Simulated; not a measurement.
# CsPbF3 (Pm-3m): a soft mode frozen in, part 3 of 3

Which phase does CsPbF3 (Pm-3m) fall into along its unstable mode, and how much energy does it gain?

DFT PBEsol, scalar-relativistic, plane waves, PAW; PAW set soft_1.

So far. Step 5 (Energy along the mode, all amplitudes (two of the runs …): The lowest of the steps tried is at 0.45 Å, 6.65 meV/atom below the parent; the bottom of the well need not coincide with a step. Step 7 (The new phase in its own primitive cell): The largest force component left is 0.23 meV/Å and the pressure is 0.000 GPa, within the tolerances set. The cell now holds 21.91 Å³/atom. The relaxed cell has a, b, c = 6.741, 9.524, 6.825 Å (conventional setting).

## (8) Modes of the new phase

A relaxed structure may still be a saddle point, so its zone-centre modes are computed. The response to a homogeneous field gives the Born charges and the dielectric tensor.

File input.yaml:

```yaml
crystal:
  lattice:
    - [-3.370643955, 4.7621347437, 3.4125662254]
    - [3.370643955, -4.7621347437, 3.4125662254]
    - [3.370643955, 4.7621347437, -3.4125662254]
  atoms:
    - { symbol: Cs, position: [0.2421758253, 0.4921758253, 0.75] }
    - { symbol: Cs, position: [0.7578241747, 0.5078241747, 0.25] }
    - { symbol: Pb, position: [0.0, 0.0, 0.0] }
    - { symbol: Pb, position: [0.5, 0.0, 0.5] }
    - { symbol: F, position: [0.2100975487, 0.5, 0.2100975487] }
    - { symbol: F, position: [0.7899024513, 0.5, 0.7899024513] }
    - { symbol: F, position: [0.7899024513, 0.0, 0.2899024513] }
    - { symbol: F, position: [0.2100975487, 0.0, 0.7100975487] }
    - { symbol: F, position: [0.320993263, 0.070993263, 0.25] }
    - { symbol: F, position: [0.679006737, 0.929006737, 0.75] }
kpoints:
  mp_grid: { grid: [6, 6, 6] }
hamiltonian:
  xc: pbesol
  pseudopotentials: { kind: paw, paw: { folder: soft_1 }, xc_functional: pbe }
scf:
  occupations: { method: fixed }
output:
  eigenvalues: true
phonons:
  method: dfpt
  dielectric: true
  rigid_motions: translations
```

Run with:

```console
dft run input.yaml --threads 4 --pin off --max-ram 10240MiB --backend cpu --events-out ev --progress --plain --runs-dir out
```

Numbers of over 12 decimals in the logs are rounded to 6 here.

Output:

```text
[...]
Crystal: 10 atoms, lattice volume = 219.107 Å³
Basis set: ecut = 420 eV, 4291 PW (Γ), exchange–correlation on 96×96×96 points (8 copies of the dense FFT grid, shifted against one another)
Bands: 54, of which v1, the nominal top of the filled ones, is band 44 counted from 1 (43 counted from 0)
Symmetry: 8 space group operations
k-points: 112 of 216 (irreducible under 1 space group operation, time reversal used)
[...]
SCF iter   1: F=—  HF=-39504.554042 eV  |F-HF|=—  |Δ(HF+E_count)|=         —  Δρ=1.25e-1  dr2=2.87e1  ethr=3.10e-3  ⟨swp⟩=5.3  Hψ=23306  notcnv=0  defer=767
[...]
SCF iter  12: F=-39496.988087 eV  HF=-39496.988087 eV  |F-HF|=2.18e-11  |Δ(HF+E_count)|=  6.11e-10  Δρ=1.42e-7  dr2=4.50e-11  ethr=1.00e-12  ⟨swp⟩=17.5  Hψ=44536  notcnv=0
SCF 1 converged in 12 iterations: F = -39496.988087 eV  dr2 = 4.50e-11
[...]
NSCF: frozen V_eff on 5 k-points
DFPT response loops at Γ: preconditioner auto → Resta (q_TF=auto, 2.343 Å⁻¹)  ε∞=4.6 (no band partly filled); β = 1.00, the filter's whole step (`scf.mixing.beta` (0.50) is not read by the response loops at its default; to damp them type it under 1.00, their step now; it binds the ground state too); Broyden in place of MSR1
── the response to a field inside a basis, on 6×6×6 k-points: an SCF that follows is theirs, and a resumed run solves both again ──
Bands: 45, of which v1, the nominal top of the filled ones, is band 44 counted from 1 (43 counted from 0)
k-points: 45 of 216
[...]
Eigensolver: Dense (45 Hₖ)
SCF iter   1: F=—  HF=-39496.807601 eV  |F-HF|=—  |Δ(HF+E_count)|=         —  Δρ=4.58e-4  dr2=1.32e-4  ethr=1.00e-1
[...]
SCF iter   5: F=-39496.807750 eV  HF=-39496.807750 eV  |F-HF|=2.09e-8  |Δ(HF+E_count)|=   4.48e-7  Δρ=2.09e-6  dr2=2.01e-8  ethr=2.97e-10
SCF 1 converged in 5 iterations: F = -39496.807750 eV  dr2 = 2.01e-8
[...]
SCF converged after 12 iterations
Free energy (F): -39496.988087 eV
[...]
Internal energy: -39496.988087 eV  (E = F + TS)
E sigma→0 (E₀):  -39496.988087 eV
Fermi energy:    5.381594 eV
[...]
--- Band table (eV; the first three rows and the last of 112) ---
  k-point 0: bands = [... 40 lower, 2.2260, 2.2295, 2.3953, 5.3816, 8.2116, 8.3960, 8.4430, 10.3032, ... 6 higher]
  k-point 1: bands = [... 40 lower, 2.2099, 2.2309, 2.4733, 5.0721, 8.5058, 8.6628, 8.6979, 10.2286, ... 6 higher]
  k-point 2: bands = [... 40 lower, 2.2044, 2.2292, 2.8044, 4.3660, 9.0892, 9.2294, 9.4531, 10.0845, ... 6 higher]
  k-point 111: bands = [... 40 lower, 2.1718, 2.2842, 3.5189, 4.5313, 8.7025, 9.1787, 9.2188, 10.7795, ... 6 higher]
--- Phonons (Γ-DFPT): 12 representative perturbations + reference, on 112 of 216 k-points (Σ response iterations 48) ---
  k mesh reduced under 1 symmetry operation, with k and −k counted as one. Each operation leaves every solved perturbation unchanged. A smaller set is not considered because the run solves the response to a homogeneous field
  ASR residual: 1.269e-4 → 0.000e0 eV/Å²; symmetrization residual: 1.029e-5 eV/Å²
  ASR residual per site (eV/Å²): 4.54e-5 4.54e-5 2.28e-5 2.28e-5 1.27e-4 1.27e-4 1.27e-4 1.27e-4 9.47e-5 9.47e-5
  Γ frequencies (cm⁻¹): -26.78 0.00 0.00 0.00 19.72 45.48 46.82 50.60 51.87 55.49 56.96 60.03 62.07 69.86 74.97 83.82 102.52 104.56 112.63 113.08 119.10 139.84 140.69 140.75 147.69 148.70 159.15 298.09 301.09 400.39
  ε∞ (high-frequency dielectric tensor):
        3.047519     0.000000     0.000000
        0.000000     3.034365     0.000000
        0.000000     0.000000     3.066651
  softest optical mode at Γ: -26.78 cm⁻¹; the repairs (sum rule, projections) moved no ω² at Γ by more than (2.53 cm⁻¹)²
  Born effective charges Z* (e; rows j = field, columns β = displacement):
    site 0:
         1.31733    0.00000    0.00000
         0.00000    1.28003    0.00000
        -0.00000    0.00000    1.40289
    site 1:
         1.31733    0.00000    0.00000
         0.00000    1.28003    0.00000
        -0.00000    0.00000    1.40289
    site 2:
         3.17817    0.00000    0.00000
         0.00000    3.28139    0.09096
        -0.00000   -0.26028    3.31996
    site 3:
         3.17817    0.00000    0.00000
         0.00000    3.28139   -0.09096
        -0.00000    0.26028    3.31996
    site 4:
        -1.88893   -0.00000   -1.13470
         0.00000   -0.79026   -0.00000
        -1.09951    0.00000   -1.92262
    site 5:
        -1.88893   -0.00000   -1.13470
         0.00000   -0.79026    0.00000
        -1.09951    0.00000   -1.92262
    site 6:
        -1.88893    0.00000    1.13470
         0.00000   -0.79026    0.00000
         1.09951    0.00000   -1.92262
    site 7:
        -1.88893    0.00000    1.13470
         0.00000   -0.79026    0.00000
         1.09951    0.00000   -1.92262
    site 8:
        -0.71763    0.00000    0.00000
         0.00000   -2.98089    0.00000
        -0.00000    0.00000   -0.87760
    site 9:
        -0.71763    0.00000    0.00000
         0.00000   -2.98089    0.00000
        -0.00000    0.00000   -0.87760
  Z* charge neutrality: 6.355e-3 e pre-enforcement
  solved inside a basis spanned on kpoints, on 6×6×6 k-points, its susceptibility summed on 8×8×8: ε∞ is read to err by 8.6e-3, Z* by 2.0e-2 e (field_mesh: kpoints solves on kpoints); Z* is corrected for what the basis lacks
  optical modes at Γ without the LO–TO term, one row a degenerate level:
      ω (cm⁻¹)  modes    IR ((D/Å)²/amu)
        -26.78      1             0.0036
         19.72      1             0.0000
         45.48      1             0.0000
         46.82      1             1.6321
         50.60      1             0.2694
         51.87      1             0.0000
         55.49      1             1.2945
[...]
optical modes at Γ + LO–TO along q̂ = [1.0000, 0.0000, 0.0000]:
      ω (cm⁻¹)  modes    IR ((D/Å)²/amu)
[...]
optical modes at Γ + LO–TO along q̂ = [0.0000, 1.0000, 0.0000]:
      ω (cm⁻¹)  modes    IR ((D/Å)²/amu)
[...]
optical modes at Γ + LO–TO along q̂ = [0.0000, 0.0000, 1.0000]:
      ω (cm⁻¹)  modes    IR ((D/Å)²/amu)
[...]
112.63      1             1.6314
        113.08      1             0.0000
        123.82      1             0.0256
        139.84      1             0.0000
        140.69      1             0.0000
        140.75      1            24.3876
        148.70      1            25.9824
        159.15      1             0.0000
        298.09      1             0.0000
        301.09      1             0.0000
        334.20      1            28.8002
        400.39      1             0.0000
```

Elapsed: 14 min, on 4 threads of Arm Neoverse V2, shared host; peak memory 5.7 GiB; 53 min of CPU time.

Numbers from this step:

```yaml
sum_rule_residual_before_enforcement: 1.27e-4 eV/Å²
miss_of_the_charge_sum_rule: 0.006355 e
estimated_error_of_the_dielectric_tensor: 0.008645
estimated_error_of_the_born_charges: 0.02040 e
point_group: mmm
highest_optical_mode_at_the_zone_centre_no_lo_to_term: 400.4 cm⁻¹
lowest_optical_zone_centre_mode: -26.78 cm⁻¹
mean_high_frequency_dielectric_constant: 3.050
largest_born_charge_third_of_the_trace: 3.260 e
top_of_the_zone_centre_spectrum_with_the_field: 400.4 cm⁻¹
```

Without the LO-TO term. Patterns of degenerate modes are one choice out of their space. Modes at Γ, with each element's share of the kinetic energy (negative means imaginary):

```tsv
mode	frequency (cm⁻¹)	symmetry	Cs %	Pb %	F %
1	-26.8	B3u	11	0	89
2	0.0	acoustic	33	52	14
3	0.0	acoustic	33	52	14
4	0.0	acoustic	33	52	14
5	19.7	B2g	35	0	65
6	45.5	B1g	0	0	100
7	46.8	B3u	33	20	47
8	50.6	B2u	3	6	91
9	51.9	B3g	99	0	1
10	55.5	B2u	63	30	8
11	57.0	B2g	63	0	37
12	60.0	Ag	96	0	4
13	62.1	B1u	58	32	10
14	69.9	B3u	23	10	68
15	75.0	Au	0	12	88
16	83.8	B1u	7	9	84
17	102.5	B1u	1	54	45
18	104.6	Ag	4	0	96
19	112.6	B2u	1	90	10
20	113.1	Au	0	88	12
21	119.1	B1u	0	34	66
22	139.8	B2g	2	0	98
23	140.7	B3g	1	0	99
24	140.8	B2u	0	23	77
25	147.7	B1u	0	20	80
26	148.7	B3u	0	18	82
27	159.2	Ag	0	0	100
28	298.1	B3g	0	0	100
29	301.1	B1g	0	0	100
30	400.4	B3g	0	0	100
```

Displacements in mode 1 (-26.8 cm⁻¹), the largest set to 1:
```
Cs1 -0.15  0.00  0.00
Cs2 -0.15  0.00  0.00
Pb3  0.00  0.00  0.00
Pb4  0.00  0.00  0.00
F5   0.02  0.00 -0.41
F6   0.02  0.00 -0.41
F7   0.02  0.00  0.41
F8   0.02  0.00  0.41
F9   1.00  0.00  0.00
F10  1.00  0.00  0.00
```

Displacements in mode 9 (51.9 cm⁻¹), the largest set to 1:
```
Cs1  0.00  1.00  0.00
Cs2  0.00 -1.00  0.00
Pb3  0.00  0.00  0.00
Pb4  0.00  0.00  0.00
F5  -0.12  0.00  0.12
F6   0.12  0.00 -0.12
F7  -0.12  0.00 -0.12
F8   0.12  0.00  0.12
F9   0.00  0.00  0.00
F10  0.00  0.00  0.00
```

Optical modes at the zone centre, without and with the macroscopic field of the longitudinal modes; each column is sorted by frequency, so a row need not hold one and the same mode. Modes with and without the field, by row:

```tsv
rank among optical modes	no field (cm⁻¹)	q along (1, 0, 0) (cm⁻¹)	q along (0, 1, 0) (cm⁻¹)	q along (0, 0, 1) (cm⁻¹)
1	-26.8	-26.8	-26.8	-26.8
2	19.7	19.7	19.7	19.7
3	45.5	45.5	45.5	45.5
4	46.8	50.6	46.8	46.8
5	50.6	51.9	51.2	50.6
6	51.9	55.5	51.9	51.9
7	55.5	56	57	55.5
8	57	57	60	57
9	60	60	61.6	60
10	62.1	62.1	62.1	66.2
11	69.9	70.3	69.9	69.9
12	75	75	75	75
13	83.8	83.8	83.8	83.9
14	102.5	102.5	102.5	102.6
15	104.6	104.6	104.6	104.6
16	112.6	112.6	113.1	112.6
17	113.1	113.1	114.5	113.1
18	119.1	119.1	119.1	123.8
19	139.8	139.8	139.8	139.8
20	140.7	140.7	140.7	140.7
21	140.8	140.8	147.7	140.8
22	147.7	147.7	148.7	148.7
23	148.7	159.2	159.2	159.2
24	159.2	298.1	298.1	298.1
25	298.1	301.1	301.1	301.1
26	301.1	331	327.2	334.2
27	400.4	400.4	400.4	400.4
```

Born charge (rows field, columns displacement) (e), principal values of the symmetric part by kind of site:

```tsv
atom	atoms with these values	low	middle	high	mean
Cs1	2	1.28	1.32	1.40	1.33
Pb3	2	3.18	3.21	3.39	3.26
F5	4	-3.02	-0.79	-0.79	-1.53
F9	2	-2.98	-0.88	-0.72	-1.53
```

In full for Pb3:

```
 3.18  0.00  0.00
 0.00  3.28  0.09
 0.00 -0.26  3.32
```

High-frequency dielectric tensor:

```
3.05 0.00 0.00
0.00 3.03 0.00
0.00 0.00 3.07
```

Transverse modes; imaginary modes are left out. Infrared lines, with heights relative to the strongest:

```tsv
position (cm⁻¹)	lines merged	relative intensity
20	1	0.0
46	1	0.0
47	1	6.3
51	1	1.0
52	1	0.0
56	1	5.0
57	1	0.0
60	1	0.0
62	1	4.3
70	1	0.3
75	1	0.0
84	1	0.1
102	1	0.2
105	1	0.0
113	2	6.3
119	1	17
140	1	0.0
141	2	94
148	1	90
149	1	100
159	1	0.0
298	1	0.0
301	1	0.0
400	1	0.0
```

Before it was imposed, the acoustic sum rule was missed by 1.3e-4 eV/Å² and the charge sum rule by 0.0064 e. Small misses are needed for a sound result but don't prove that mesh and cutoff are converged. The lowest optical mode is imaginary, 26.8i cm⁻¹, so the energy falls along it.

## (9) What came out

```
unstable mode of the parent                                                      : q = (-0.5, -0.5, -0.5), 68i cm⁻¹
depth at the lowest point sampled                                                : 6.65 meV/atom
largest atomic shift at that point                                               : 0.45 Å
space group reached (within 0.01 Å)                                              : Imma
energy gained over the parent (first relaxation, on the mesh of the frozen mode) : 8.53 meV/atom
volume per atom, phase reached                                                   : 21.9 Å³
gap on the k-mesh, phase reached                                                 : 2.83 eV
lowest optical zone-centre mode, phase reached                                   : -26.8 cm⁻¹
highest optical mode at the zone centre (no LO-TO term), phase reached           : 400 cm⁻¹
```

In words: Along this mode the structure falls into Imma, 8.53 meV/atom below the parent. At the parent's cell the well is 6.652 meV/atom deep on the steps tried, with its lowest point at a shift of 0.45 Å. Relaxing atoms and cell changes the gain by +1.88 meV/atom against the lowest step (energies at zero smearing). The new phase still has an imaginary mode at the zone centre of its cell, so it is a saddle point on the way to a lower structure. Of the 4 patterns followed to their end from this parent, this one reaches the lowest energy. Another end point lies within 1 meV/atom; how such a difference moves with mesh and cutoff was not tested. Each path keeps the symmetry of its pattern, so a lower phase may lie along a pattern not tried. Spin-orbit coupling is left out, which can matter for the heavy elements here. The PAW files were made for PBE and serve the other functionals too.

[Logs are printed without paths, hosts, clocks, repeated set-up lines and the standing remarks that a program may print on its own settings, such as how far it seeks lower states.]

[Hosts, paths, dates, database ids (printed as entryN), source tags and the programs' standing remarks are cut or masked in the printed files.]
